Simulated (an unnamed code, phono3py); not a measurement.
Records of electronic-structure calculations.

```xyz
2
Lattice="0.000 2.354 2.354 2.354 0.000 2.354 2.354 2.354 0.000" Properties=species:S:1:pos:R:3 pbc="T T T" subject="Heat carried by phonons in CaO (Lime, Fm-3m)" method="DFT LDA, scalar-relativistic, plane waves, PAW; PAW set soft_1" program="unnamed code" settings_of_one_run="cutoff 420 eV, 6×6×6 k-mesh, fixed occupations, search for lower states off, third order supercell 3×3×3, pair cutoff 3.479 Å, distances inside cutoff 2, atoms in the supercell 54, q-mesh of the transport sums 23×23×23, isotopes natural, dipole term asked on, 6×6×6 q-mesh, PAW set soft 1" cost="6 runs, 11 min in all on 8 threads of Arm Neoverse V1, shared host (the runs of this entry)" notes="The program’s warnings: rigid motions undeclared. The first rung (16 atoms, cutoff 2.50 Å) gave 172 W/(m K) by relaxation time for 0.11 times the cost of the last; short cutoffs miss scattering channels and can err either way, and the meshes changed too. A measured thermal conductivity near room temperature is 27 W/m/K (arXiv:1611.05714); the calculated 38.9 W/m/K differs by +44 %. The relaxed cell is 6 % smaller in volume than the database cell, which stiffens most phonons and usually raises κ; no run here tested that. Four-phonon, defect and boundary scattering, which are left out, would lower the calculated value; thermal expansion is left out too. The conductivities include the coherence part between close branches; the shares for grains, isotopes, branches and paths are of the relaxation-time populations alone. Cubic couplings among atoms farther apart than the pair cutoff are dropped, and neither the cutoff nor the q-mesh was shown to be converged here." highest_frequency="569.9 cm⁻¹" debye_temperature_from_the_second_moment="587 K" kappa_at_300_k_relaxation_time="36.94 W/m/K" mean_free_path_at_half_of_kappa="37.1 nm" share_of_kappa_above_the_three_lowest_branches="0.078"
Ca    0.000    0.000    0.000
O     2.354    2.354    2.354
```

[Logs are printed without paths, hosts, clocks, repeated set-up lines and the standing remarks that a program may print on its own settings, such as how far it seeks lower states.]

[Hosts, paths, dates, database ids (printed as entryN), source tags and the programs' standing remarks are cut or masked in the printed files.]

[A step with changed settings may run another functional than the one named; its input shows which.]
